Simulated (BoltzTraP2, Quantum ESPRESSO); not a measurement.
# Band extrema and thermoelectric coefficients of HfS2, part 2 of 5

Aim: where do the bands of HfS2 have their extrema, how heavy are electrons and holes, and what Seebeck coefficient follows?

Quantum ESPRESSO 7.5; DFT PBE, scalar-relativistic, plane waves, PseudoDojo norm-conserving pseudopotentials.

So far, gap on the ground-state mesh (eV): step 2 (a first look on a coarse mesh) 1.24.

**3. Ground state**

The self-consistent density of the unstrained cell, on which its band runs build.

scf.in

```
&CONTROL
  calculation = 'scf'
  prefix      = 'x'
  outdir      = './tmp'
  pseudo_dir  = './pseudo'
  tprnfor     = .true.
  tstress     = .true.
/
&SYSTEM
  ibrav       = 0
  nat         = 3
  ntyp        = 2
  ecutwfc     = 58.0
  occupations = 'fixed'
  nbnd        = 14
/
&ELECTRONS
  conv_thr         = 1.0d-12
  mixing_beta      = 0.7
  electron_maxstep = 100
/
ATOMIC_SPECIES
 Hf    178.4900  Hf.upf
 S      32.0600  S.upf
CELL_PARAMETERS angstrom
     3.639664000    0.000000000    0.000000000
    -1.819832000    3.152042000    0.000000000
     0.000000000    0.000000000    6.055562000
ATOMIC_POSITIONS crystal
 Hf     0.000000000   0.000000000   0.000000000
 S      0.666667000   0.333333000   0.763952000
 S      0.333333000   0.666667000   0.236048000
K_POINTS automatic
 9 9 6 0 0 0
```

Launch:

```
$ OMP_NUM_THREADS=1 mpirun -n 8 pw.x -nk 8 -in scf.in > scf.out
```

The program printed:

```text
[banner, memory and clock lines left out]
Program PWSCF v.7.5

     Message from routine setup:
     using ibrav=0 with symmetry is DISCOURAGED, use correct ibrav instead

     G-vector sticks info

     bravais-lattice index     =            0
     lattice parameter (alat)  =       6.8780  a.u.
     unit-cell volume          =     468.8181 (a.u.)^3
     number of atoms/cell      =            3
     number of atomic types    =            2
     number of electrons       =        24.00
     number of Kohn-Sham states=           14
     kinetic-energy cutoff     =      58.0000  Ry
     charge density cutoff     =     232.0000  Ry
     scf convergence threshold =      1.0E-12
     mixing beta               =       0.7000
     number of iterations used =            8  plain     mixing
     Exchange-correlation= PBE
                           (   1   4   3   4   0   0   0)

     celldm(1)=   6.877968  celldm(2)=   0.000000  celldm(3)=   0.000000
     celldm(4)=   0.000000  celldm(5)=   0.000000  celldm(6)=   0.000000

     crystal axes: (cart. coord. in units of alat)
               a(1) = (   1.000000   0.000000   0.000000 )
               a(2) = (  -0.500000   0.866026   0.000000 )
               a(3) = (   0.000000   0.000000   1.663770 )

     reciprocal axes: (cart. coord. in units 2 pi/alat)
               b(1) = (  1.000000  0.577350 -0.000000 )
               b(2) = (  0.000000  1.154700  0.000000 )
               b(3) = (  0.000000 -0.000000  0.601045 )

     PseudoPot. # 1 for Hf read from file:
     ./pseudo/Hf.upf
     Pseudo is Norm-conserving + core correction, Zval = 12.0
     Using radial grid of 1656 points,  8 beta functions with:
                l(1) =   0
                l(2) =   0
                l(3) =   1
                l(4) =   1
                l(5) =   2
                l(6) =   2
                l(7) =   3
                l(8) =   3

     PseudoPot. # 2 for S  read from file:
     ./pseudo/S.upf
     Pseudo is Norm-conserving + core correction, Zval =  6.0
     Using radial grid of 1148 points,  6 beta functions with:
                l(1) =   0
                l(2) =   0
                l(3) =   1
                l(4) =   1
                l(5) =   2
                l(6) =   2

     atomic species   valence    mass     pseudopotential
     Hf               12.00   178.49000     Hf( 1.00)
     S                 6.00    32.06000     S ( 1.00)

     12 Sym. Ops., with inversion, found

   Cartesian axes

     site n.     atom                  positions (alat units)
         1        Hf     tau(   1) = (   0.0000000   0.0000000   0.0000000  )
         2        S      tau(   2) = (   0.5000005   0.2886749   1.2710400  )
         3        S      tau(   3) = (  -0.0000005   0.5773507   0.3927295  )

     number of k points=    62
                       cart. coord. in units 2pi/alat
        k(    1) = (   0.0000000   0.0000000   0.0000000), wk =   0.0041152
        k(    2) = (   0.0000000   0.0000000   0.1001741), wk =   0.0082305
        k(    3) = (   0.0000000   0.0000000   0.2003483), wk =   0.0082305
        k(    4) = (   0.0000000   0.0000000  -0.3005224), wk =   0.0041152
        k(    5) = (   0.0000000   0.1283000   0.0000000), wk =   0.0246914
        k(    6) = (   0.0000000   0.1283000   0.1001741), wk =   0.0246914
        k(    7) = (   0.0000000   0.1283000   0.2003483), wk =   0.0246914
        k(    8) = (   0.0000000   0.1283000  -0.3005224), wk =   0.0246914
        k(    9) = (   0.0000000   0.2566001   0.0000000), wk =   0.0246914
        k(   10) = (   0.0000000   0.2566001   0.1001741), wk =   0.0246914
        k(   11) = (   0.0000000   0.2566001   0.2003483), wk =   0.0246914
        k(   12) = (   0.0000000   0.2566001  -0.3005224), wk =   0.0246914
        k(   13) = (   0.0000000   0.3849001   0.0000000), wk =   0.0246914
        k(   14) = (   0.0000000   0.3849001   0.1001741), wk =   0.0246914
        k(   15) = (   0.0000000   0.3849001   0.2003483), wk =   0.0246914
        k(   16) = (   0.0000000   0.3849001  -0.3005224), wk =   0.0246914
[...]
k(   55) = (   0.0000000   0.5132002  -0.1001741), wk =   0.0246914
        k(   56) = (   0.0000000   0.5132002  -0.2003483), wk =   0.0246914
        k(   57) = (  -0.1111111   0.3207501  -0.1001741), wk =   0.0493827
        k(   58) = (  -0.1111111   0.3207501  -0.2003483), wk =   0.0493827
        k(   59) = (  -0.1111111   0.4490501  -0.1001741), wk =   0.0493827
        k(   60) = (  -0.1111111   0.4490501  -0.2003483), wk =   0.0493827
        k(   61) = (  -0.2222222   0.5132002  -0.1001741), wk =   0.0493827
        k(   62) = (  -0.2222222   0.5132002  -0.2003483), wk =   0.0493827

     Dense  grid:    27991 G-vectors     FFT dimensions: (  36,  36,  60)

     Initial potential from superposition of free atoms

     starting charge      23.9981, renormalised to      24.0000
     Starting wfcs are   18 randomized atomic wfcs

     per-process dynamical memory:    30.0 Mb

     Self-consistent Calculation

     iteration #  1     ecut=    58.00 Ry     beta= 0.70
     Davidson diagonalization with overlap
     ethr =  1.00E-02,  avg # of iterations =  2.0

     Threshold (ethr) on eigenvalues was too large:
     Diagonalizing with lowered threshold

     Davidson diagonalization with overlap
     ethr =  9.71E-04,  avg # of iterations =  1.6

     total energy              =    -157.09611090 Ry
     estimated scf accuracy    <       0.22587154 Ry

     iteration #  2     ecut=    58.00 Ry     beta= 0.70
     Davidson diagonalization with overlap
     ethr =  9.41E-04,  avg # of iterations =  3.9

     total energy              =    -157.11504430 Ry
     estimated scf accuracy    <       0.30540181 Ry

     iteration #  3     ecut=    58.00 Ry     beta= 0.70
     Davidson diagonalization with overlap
     ethr =  9.41E-04,  avg # of iterations =  2.6

     total energy              =    -157.18390379 Ry
     estimated scf accuracy    <       0.01465764 Ry

     iteration #  4     ecut=    58.00 Ry     beta= 0.70
     Davidson diagonalization with overlap
     ethr =  6.11E-05,  avg # of iterations =  3.9

     total energy              =    -157.18791863 Ry
     estimated scf accuracy    <       0.00197038 Ry

     iteration #  5     ecut=    58.00 Ry     beta= 0.70
     Davidson diagonalization with overlap
     ethr =  8.21E-06,  avg # of iterations =  2.9

     total energy              =    -157.18835395 Ry
     estimated scf accuracy    <       0.00003848 Ry

     iteration #  6     ecut=    58.00 Ry     beta= 0.70
     Davidson diagonalization with overlap
     ethr =  1.60E-07,  avg # of iterations =  5.3

[...]
3.9696   6.6545   6.6774   6.6774   8.7651   8.7651

          k = 0.0000 0.0000 0.1002 (  3490 PWs)   bands (ev):

   -55.2762 -23.9216 -23.8128 -23.8128  -6.2366  -4.6826   2.3585   3.9760
     3.9760   6.2796   6.6551   6.6551   8.7577   8.7577

          k = 0.0000 0.0000 0.2003 (  3538 PWs)   bands (ev):

   -55.2762 -23.9217 -23.8128 -23.8128  -6.1579  -4.8187   2.7858   3.9889
     3.9889   5.5431   6.6109   6.6109   8.7428   8.7428

          k = 0.0000 0.0000-0.3005 (  3508 PWs)   bands (ev):

   -55.2762 -23.9217 -23.8128 -23.8127  -6.1128  -4.8916   3.0772   3.9954
     3.9954   5.1255   6.5890   6.5890   8.7352   8.7353

          k = 0.0000 0.1283 0.0000 (  3503 PWs)   bands (ev):

   -55.2755 -23.9173 -23.8354 -23.8178  -6.1296  -4.6412   2.3540   3.7986
     4.0455   5.8367   6.3486   6.7151   8.7833   9.1709

          k = 0.0000 0.1283 0.1002 (  3512 PWs)   bands (ev):

   -55.2755 -23.9173 -23.8354 -23.8178  -6.0960  -4.6987   2.4999   3.7997
     4.0386   5.7730   6.3699   6.4619   8.7741   9.1584

          k = 0.0000 0.1283 0.2003 (  3509 PWs)   bands (ev):

   -55.2755 -23.9174 -23.8354 -23.8178  -6.0183  -4.8246   2.8826   3.7303
     4.0493   5.7236   5.9349   6.3350   8.7580   9.1499

          k = 0.0000 0.1283-0.3005 (  3516 PWs)   bands (ev):

   -55.2755 -23.9174 -23.8354 -23.8178  -5.9723  -4.8949   3.2007   3.5922
     4.0673   5.5630   5.8207   6.2792   8.7406   9.1539

          k = 0.0000 0.2566 0.0000 (  3502 PWs)   bands (ev):

   -55.2736 -23.9067 -23.8916 -23.8306  -5.7498  -4.6973   2.7900   3.5456
     4.2094   4.4376   5.8375   6.4851   8.5217   9.8559

          k = 0.0000 0.2566 0.1002 (  3500 PWs)   bands (ev):

   -55.2736 -23.9068 -23.8916 -23.8306  -5.7267  -4.7283   2.7650   3.6281
     4.1830   4.3901   5.8913   6.5151   8.4764   9.8603

          k = 0.0000 0.2566 0.2003 (  3512 PWs)   bands (ev):

   -55.2736 -23.9068 -23.8916 -23.8306  -5.6562  -4.8248   2.8978   3.5565
     4.1819   4.5309   5.8847   6.2591   8.4506   9.8779

          k = 0.0000 0.2566-0.3005 (  3500 PWs)   bands (ev):

   -55.2736 -23.9068 -23.8916 -23.8306  -5.6026  -4.8963   3.0991   3.4091
     4.2072   4.6846   5.8246   5.9821   8.4505   9.8893

          k = 0.0000 0.3849 0.0000 (  3504 PWs)   bands (ev):

   -55.2715 -23.9559 -23.8933 -23.8451  -5.2917  -4.7311   2.6953   3.6666
     3.7742   4.3051   5.5449   5.7914   8.2378  10.3974

          k = 0.0000 0.3849 0.1002 (  3501 PWs)   bands (ev):

   -55.2715 -23.9559 -23.8933 -23.8451  -5.3047  -4.7098   2.5612   3.4452
     4.0469   4.2608   5.6209   6.0620   8.1746  10.3982

          k = 0.0000 0.3849 0.2003 (  3480 PWs)   bands (ev):

   -55.2715 -23.9559 -23.8934 -23.8451  -5.2705  -4.7475   2.5008   3.2811
     4.2325   4.3646   5.6635   6.1152   8.1106  10.4269

          k = 0.0000 0.3849-0.3005 (  3490 PWs)   bands (ev):

   -55.2715 -23.9559 -23.8934 -23.8451  -5.2114  -4.8185   2.5587   3.2322
     4.2450   4.5564   5.6333   5.8563   8.1208  10.4538

          k = 0.0000 0.5132 0.0000 (  3492 PWs)   bands (ev):

[...]
k = 0.0000 0.5132 0.1002 (  3491 PWs)   bands (ev):

[...]
k = 0.0000 0.5132 0.2003 (  3496 PWs)   bands (ev):

[...]
k = 0.0000 0.5132-0.3005 (  3488 PWs)   bands (ev):

[...]
k = 0.1111 0.1925 0.0000 (  3497 PWs)   bands (ev):

[...]
k = 0.1111 0.1925-0.3005 (  3498 PWs)   bands (ev):

[...]
k = 0.1111 0.3208-0.3005 (  3488 PWs)   bands (ev):

[...]
k = 0.1111 0.4491-0.3005 (  3488 PWs)   bands (ev):

[...]
k = 0.1111 0.5774-0.3005 (  3490 PWs)   bands (ev):

[...]
k = 0.2222 0.3849 0.1002 (  3492 PWs)   bands (ev):

[...]
k = 0.2222 0.3849 0.2003 (  3487 PWs)   bands (ev):

[...]
k = 0.2222 0.3849-0.3005 (  3510 PWs)   bands (ev):

[...]
k = 0.2222 0.5132 0.0000 (  3490 PWs)   bands (ev):

[...]
k = 0.2222 0.5132 0.1002 (  3490 PWs)   bands (ev):

[...]
k = 0.2222 0.5132 0.2003 (  3496 PWs)   bands (ev):

[...]
k = 0.2222 0.5132-0.3005 (  3508 PWs)   bands (ev):

[...]
k = 0.3333 0.5774 0.0000 (  3498 PWs)   bands (ev):

[...]
k = 0.3333 0.5774 0.1002 (  3483 PWs)   bands (ev):

[...]
k = 0.3333 0.5774 0.2003 (  3483 PWs)   bands (ev):

[...]
k = 0.3333 0.5774-0.3005 (  3486 PWs)   bands (ev):

[...]
k = 0.0000 0.1283-0.1002 (  3512 PWs)   bands (ev):

[...]
k = 0.0000 0.1283-0.2003 (  3509 PWs)   bands (ev):

[...]
k = 0.0000 0.2566-0.1002 (  3500 PWs)   bands (ev):

[...]
k = 0.0000 0.2566-0.2003 (  3512 PWs)   bands (ev):

[...]
k = 0.0000 0.3849-0.1002 (  3501 PWs)   bands (ev):

[...]
k = 0.0000 0.3849-0.2003 (  3480 PWs)   bands (ev):

[...]
k = 0.0000 0.5132-0.1002 (  3491 PWs)   bands (ev):

   -55.2702 -23.9968 -23.8851 -23.8545  -5.0441  -4.6539   2.0461   3.7122
[...]
k = 0.0000 0.5132-0.2003 (  3496 PWs)   bands (ev):

   -55.2702 -23.9968 -23.8851 -23.8545  -5.0693  -4.6201   1.9970   3.4882
[...]
k =-0.1111 0.3208-0.1002 (  3490 PWs)   bands (ev):

   -55.2722 -23.9285 -23.8978 -23.8471  -5.3953  -4.7857   3.1938   3.2674
[...]
k =-0.1111 0.3208-0.2003 (  3501 PWs)   bands (ev):

   -55.2722 -23.9284 -23.8978 -23.8471  -5.3275  -4.8649   3.0829   3.2171
     4.1172   4.5831   5.1931   5.9265   8.8130   9.6498

          k =-0.1111 0.4491-0.1002 (  3492 PWs)   bands (ev):

   -55.2705 -23.9762 -23.8873 -23.8634  -5.0184  -4.7684   2.4511   3.5157
     4.1712   4.4231   4.9908   5.3597   8.6324  10.2454

          k =-0.1111 0.4491-0.2003 (  3488 PWs)   bands (ev):

   -55.2705 -23.9762 -23.8873 -23.8634  -5.0142  -4.7695   2.3947   3.3234
     4.2264   4.6187   5.0323   5.4802   8.5612  10.2265

          k =-0.2222 0.5132-0.1002 (  3490 PWs)   bands (ev):

   -55.2696 -23.9725 -23.9018 -23.8816  -4.8372  -4.7174   2.5106   3.3430
     3.8612   4.5132   4.7082   5.2197   9.2454  10.1944

          k =-0.2222 0.5132-0.2003 (  3496 PWs)   bands (ev):

   -55.2696 -23.9725 -23.9017 -23.8817  -4.8571  -4.6958   2.4997   3.2341
     3.8885   4.4978   4.8504   5.2762   9.1819  10.0957

     highest occupied, lowest unoccupied level (ev):     6.7151    7.9469

!    total energy              =    -157.18838902 Ry
     estimated scf accuracy    <          7.5E-13 Ry

     The total energy is the sum of the following terms:
     one-electron contribution =     -60.00061010 Ry
     hartree contribution      =      37.04929516 Ry
     xc contribution           =     -41.12031918 Ry
     ewald contribution        =     -93.11675490 Ry

     convergence has been achieved in  14 iterations

     Forces acting on atoms (cartesian axes, Ry/au):

     atom    1 type  1   force =     0.00000000   -0.00000000    0.00000000
     atom    2 type  2   force =    -0.00000000    0.00000000   -0.00768591
     atom    3 type  2   force =     0.00000000   -0.00000000    0.00768591

     Total force =     0.010870     Total SCF correction =     0.000002

     Computing stress (Cartesian axis) and pressure

          total   stress  (Ry/bohr**3)                   (kbar)     P=       17.15
   0.00009710  -0.00000000   0.00000000           14.28       -0.00        0.00
   0.00000000   0.00009710   0.00000000            0.00       14.28        0.00
   0.00000000   0.00000000   0.00015556            0.00        0.00       22.88

     XML data file, charge density, pseudopotentials, collected wavefunctions
```

Wall time 23 s (8 MPI ranks of Arm Neoverse N1, shared host); peak memory 0.08 GiB; 3.1 min of CPU time.

This step gave:

```
free energy                  : -2138.6570 eV
energy per atom              : -712.8857 eV
pressure                     : 1.715 GPa
gap on the ground-state mesh : 1.232 eV
```

Force by atom:

```tsv
atom	x (eV/Å)	y (eV/Å)	z (eV/Å)	size
Hf1	0.000	0.000	0.000	0.000
S2	0.000	0.000	-0.198	0.198
S3	0.000	0.000	0.198	0.198
```

At this level the gap is 1.23 eV on the k-mesh of the self-consistent run, which can miss the band edges.

[end of part 2 of 5]

[Launcher and loader lines and one remark on files are left out of these logs.]

[Logs are printed without paths, hosts, clocks, repeated set-up lines and the standing remarks that a program may print on its own settings, such as how far it seeks lower states.]

[Hosts, paths, dates, database ids (printed as entryN), source tags and the programs' standing remarks are cut or masked in the printed files.]
